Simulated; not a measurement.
# CaSnO3 (R-3): converging the G0W0 gap, part 2 of 2

Aim: see how the G0W0 gap of CaSnO3 (R-3) on LDA moves with empty bands and screening cutoff, and what each rung costs.

G0W0 on LDA, plane waves, PAW. Known limits of the many-body steps: not at the basis limit; no spin-orbit coupling.

So far. Step 2 (396 empty bands, screening to 120 eV): The gap on the mesh goes from 3.27 eV to 5.09 eV, a correction of +1.82 eV. Between the two edge states, bare exchange in place of the xc potential would open the gap by 9.77 eV, and correlation takes back 7.96 eV.

### Step 3. 853 empty bands, screening to 200 eV

Bands and screening cutoff are moved together, since each hides the error of the other.

input.yaml reads:

```yaml
crystal:
  lattice:
    - [2.7435189152, 1.5839713842, 5.0955018022]
    - [-2.7435189152, 1.5839713842, 5.0955018022]
    - [0.0, -3.1679427685, 5.0955018022]
  atoms:
    - { symbol: Ca, position: [0.633, 0.633, 0.633] }
    - { symbol: Ca, position: [0.367, 0.367, 0.367] }
    - { symbol: Sn, position: [0.8447, 0.8447, 0.8447] }
    - { symbol: Sn, position: [0.1553, 0.1553, 0.1553] }
    - { symbol: O, position: [0.8, 0.04, 0.447] }
    - { symbol: O, position: [0.04, 0.447, 0.8] }
    - { symbol: O, position: [0.447, 0.8, 0.04] }
    - { symbol: O, position: [0.2, 0.96, 0.553] }
    - { symbol: O, position: [0.96, 0.553, 0.2] }
    - { symbol: O, position: [0.553, 0.2, 0.96] }
kpoints:
  mp_grid: { grid: [4, 4, 4] }
hamiltonian:
  xc: lda
  pseudopotentials: { kind: paw, source: dft }
scf:
  occupations: { method: fixed }
gw:
  n_empty_bands: 853
  ecut_chi: 200
  qp_bands: [v2, c2]
  qp_kpoints: band_edges
  screening: { model: contour_deformation }
```

On the command line:

```console
> dft run input.yaml --threads 3 --pin off --max-ram 64512MiB --backend cuda --events-out ev --progress --plain --runs-dir out --devices 1 --max-vram 24GiB  # rebuilt from the run's record
```

Numbers of over 12 decimals in the logs are rounded to 6 here.

The program printed:

```text
GPUs: using 1 of 1 available (devices: 1).
[...]
GPU FFT provider: cuFFT
GPU libraries: cuBLAS 13.8.2, cuFFT 12.4.0, cuSOLVER 12.3.4
Crystal: 10 atoms, lattice volume = 132.860 Å³
Basis set: ecut = 930 eV, 8575 PW (Γ)
Bands: 60, of which v1, the nominal top of the filled ones, is band 50 counted from 1 (49 counted from 0)
Symmetry: 6 space group operations
[...]
k-points: 14 of 64
[...]
GPU buffer pool allocated for 373248 grid points (all kernels)
[...]
SCF iter   1: F=—  HF=-26049.722674 eV  |F-HF|=—  |Δ(HF+E_count)|=         —  Δρ=7.78e-2  dr2=1.11e1  ethr=3.10e-3  ⟨swp⟩=6.1  Hψ=3127  notcnv=0  defer=101
[...]
SCF iter   9: F=-26045.913703 eV  HF=-26045.913703 eV  |F-HF|=1.54e-9  |Δ(HF+E_count)|=   4.87e-8  Δρ=4.79e-6  dr2=3.46e-8  ethr=1.00e-10  ⟨swp⟩=13.9  Hψ=4618  notcnv=0
SCF 1 converged in 9 iterations: F = -26045.913703 eV  dr2 = 3.46e-8
[...]
NSCF: frozen V_eff on 14 k-points
[...]
G₀W₀ screening: q 1/14
[... further progress lines ...]
[...]
SCF converged after 9 iterations
Free energy (F): -26045.913703 eV
[...]
Internal energy: -26045.913703 eV  (E = F + TS)
E sigma→0 (E₀):  -26045.913703 eV
Fermi energy:    8.224944 eV
[...]
--- Band table (eV; the first three rows and the last of 14) ---
  k-point 0: bands = [... 46 lower, 7.8571, 7.8758, 7.9063, 7.9063, 11.4958, 14.7179, 14.9512, 14.9512, ... 6 higher]
  k-point 1: bands = [... 46 lower, 7.8444, 7.9195, 8.0037, 8.1161, 12.5310, 14.4660, 14.6588, 14.7778, ... 6 higher]
  k-point 2: bands = [... 46 lower, 7.8914, 8.0015, 8.0269, 8.0428, 13.7754, 14.2844, 14.7201, 14.7441, ... 6 higher]
  k-point 13: bands = [... 46 lower, 8.0184, 8.0184, 8.0241, 8.0241, 12.8956, 14.6157, 15.1373, 15.1373, ... 6 higher]
[...]
0    49      7.9063   -25.9216     4.1182   -20.8055  0.7592     6.8950     6.9084  root
     0    50      7.9063   -25.9216     4.1182   -20.8055  0.7592     6.8950     6.9084  root
     0    51     11.4958   -11.4258    -3.6179   -16.0001  0.8269    12.4579    12.4522  root
     0    52     14.7179    -7.6402    -5.1796   -14.6080  0.8132    16.5478    16.5061  root
     1    49      8.0037   -25.8926     4.2223   -20.6625  0.7570     6.9819     6.9959  root
     1    50      8.1161   -26.2845     4.1241   -21.1762  0.7590     7.1192     7.1319  root
     1    51     12.5310   -12.7011    -3.6895   -17.4527  0.8154    13.6010    13.5930  root
     1    52     14.4660    -7.4388    -5.0078   -14.1284  0.8195    16.1816    16.1478  root
[...]
13    49      8.0241   -26.3061     4.1868   -21.1231  0.7581     7.0146     7.0279  root
    13    50      8.0241   -26.3061     4.1868   -21.1231  0.7581     7.0146     7.0279  root
    13    51     12.8956   -13.6684    -3.9616   -18.8404  0.8107    14.1173    14.1059  root
    13    52     14.6157   -10.6665    -4.0931   -15.8763  0.8129    15.7447    15.7323  root
```

Run time: 2.1 min. Hardware: 1 × NVIDIA H100 80GB HBM3 (shared by 3 runs) with 3 threads of AMD EPYC 7R13 (Zen 3), shared host; peak memory 5.1 GiB; 4 min of CPU time.

Numbers from this step:

```yaml
bands_summed: 903
rpa_eps_infinity_on_this_mesh_eigenvalues: 3.399, 3.781, 3.781
plane_waves_in_the_screening_matrix: 851
q_points_in_the_mesh: 64
g0w0_gap_on_the_mesh: 5.238 eV
k_of_the_valence_top: 0, 0.25, 0.25
k_of_the_conduction_bottom: 0, 0, 0
starting_gap_on_the_mesh: 3.271 eV
z_at_the_valence_top: 0.7585
z_at_the_conduction_bottom: 0.8269
least_direct_g0w0_gap_on_the_computed_points: 5.544 eV
```

Against the run with 4×4×4 mesh, 396 empty bands, screening to 120 eV, hard PAW files, the gap moves by +0.14 eV.

### Step 4. 1567 empty bands, screening to 300 eV

input.yaml: that of step 3 with these lines changed.

```diff
@@ -24,4 +24,4 @@
 gw:
-  n_empty_bands: 853
-  ecut_chi: 200
+  n_empty_bands: 1567
+  ecut_chi: 300
   qp_bands: [v2, c2]
```

The program printed:

```text
GPUs: using 1 of 1 available (devices: 1).
[...]
GPU FFT provider: cuFFT
GPU libraries: cuBLAS 13.8.2, cuFFT 12.4.0, cuSOLVER 12.3.4
Crystal: 10 atoms, lattice volume = 132.860 Å³
Basis set: ecut = 930 eV, 8575 PW (Γ)
Bands: 60, of which v1, the nominal top of the filled ones, is band 50 counted from 1 (49 counted from 0)
Symmetry: 6 space group operations
[...]
k-points: 14 of 64
[...]
1    52     14.4660    -7.4388    -5.1023   -14.1284  0.8190    16.0830    16.0532  root
[...]
13    49      8.0241   -26.3061     4.0015   -21.1231  0.7562     6.8234     6.8426  root
    13    50      8.0241   -26.3061     4.0015   -21.1231  0.7562     6.8234     6.8426  root
    13    51     12.8956   -13.6684    -4.1120   -18.8404  0.8095    13.9641    13.9556  root
    13    52     14.6157   -10.6665    -4.2154   -15.8763  0.8120    15.6197    15.6101  root
[key lines of the parts left out:]
SCF converged after 9 iterations
Free energy (F): -26045.913703 eV
Fermi energy:    8.224944 eV
```

Elapsed: 5 min, on 1 × NVIDIA H100 80GB HBM3 (shared by 3 runs) with 3 threads; peak memory 11 GiB; 9.9 min of CPU time.

This step gave:

```yaml
bands_summed: 1617
rpa_eps_infinity_on_this_mesh_eigenvalues: 3.393, 3.773, 3.773
plane_waves_in_the_screening_matrix: 1581
g0w0_gap_on_the_mesh: 5.308 eV
k_of_the_valence_top: 0, 0.25, 0.25
k_of_the_conduction_bottom: 0, 0, 0
starting_gap_on_the_mesh: 3.271 eV
least_direct_g0w0_gap_on_the_computed_points: 5.606 eV
```

Against the run with 4×4×4 mesh, 853 empty bands, screening to 200 eV, hard PAW files, the gap moves by +0.07 eV.

### Step 5. Convergence and cost

Times are wall times on 1 × NVIDIA H100 80GB HBM3 (shared by 3 runs) with 3 threads of AMD EPYC 7R13 (Zen 3), shared host, good to a factor of about two.

| mesh | files | frequency | bands summed | cutoff (eV) | start (eV) | G0W0 (eV) | time | host memory (GiB) |
| --- | --- | --- | --- | --- | --- | --- | --- | --- |
| 4×4×4 | hard PAW | contour deformation | 446 | 120 | 3.271 | 5.094 | 53 s | 2.6 |
| 4×4×4 | hard PAW | contour deformation | 903 | 200 | 3.271 | 5.238 | 2.1 min | 5.1 |
| 4×4×4 | hard PAW | contour deformation | 1617 | 300 | 3.271 | 5.308 | 5 min | 11 |

The parts of the quasiparticle energy at the two band edges (eV; QP = start + Σx + Σc − Vxc):

| run | edge | start | Σx | Σc | Vxc | Z | QP |
| --- | --- | --- | --- | --- | --- | --- | --- |
| 446 bands | valence top | 8.21 | -26.34 | 4.49 | -21.14 | 0.76 | 7.50 |
| 446 bands | conduction bottom | 11.50 | -11.43 | -3.47 | -16.00 | 0.83 | 12.60 |
| 903 bands | valence top | 8.21 | -26.34 | 4.20 | -21.14 | 0.76 | 7.21 |
| 903 bands | conduction bottom | 11.50 | -11.43 | -3.62 | -16.00 | 0.83 | 12.45 |
| 1617 bands | valence top | 8.21 | -26.34 | 4.01 | -21.14 | 0.76 | 7.02 |
| 1617 bands | conduction bottom | 11.50 | -11.43 | -3.74 | -16.00 | 0.83 | 12.33 |

### Step 6. What came out

```
446 bands, 120 eV                   : 5.094 eV
903 bands, 200 eV                   : 5.238 eV
1617 bands, 300 eV                  : 5.308 eV
estimated limit in bands and cutoff : 5.40 eV
mesh and start                      : 4×4×4, LDA
```

**Reading.** A line in one over the bands through the two highest rungs gives 5.40 eV, +0.09 eV from the top rung; the pair below gives 5.38 eV, in fair agreement. The rungs stand 0.30 eV (446 bands), 0.16 eV (903 bands) and 0.09 eV (1617 bands) from it. From 446 to 1617 bands the gap moves by +0.21 eV while the time grows 5.8-fold. Σc changes by −0.48 eV at the valence top and −0.26 eV at the conduction bottom, so both edges matter. The cheapest rung within 0.1 eV of this estimate is that with 1617 bands (5 min). Gaps are over the mesh's points; an edge off the mesh would be missed. The many-body steps are scalar-relativistic: spin-orbit coupling is not in them.

[Paths, hosts, dates, memory and timing lines, banners, echoed tables and standing remarks are left out of the program output.]

[Logs are printed without paths, hosts, clocks, repeated set-up lines and the standing remarks that a program may print on its own settings, such as how far it seeks lower states.]

[Runs of the session that timed out or met a known fault of the program may be left out.]

[Cells called generated may have been cut or substituted from an entry of the Crystallography Open Database or the Materials Project.]

[Hosts, paths, dates, database ids (printed as entryN), source tags and the programs' standing remarks are cut or masked in the printed files.]
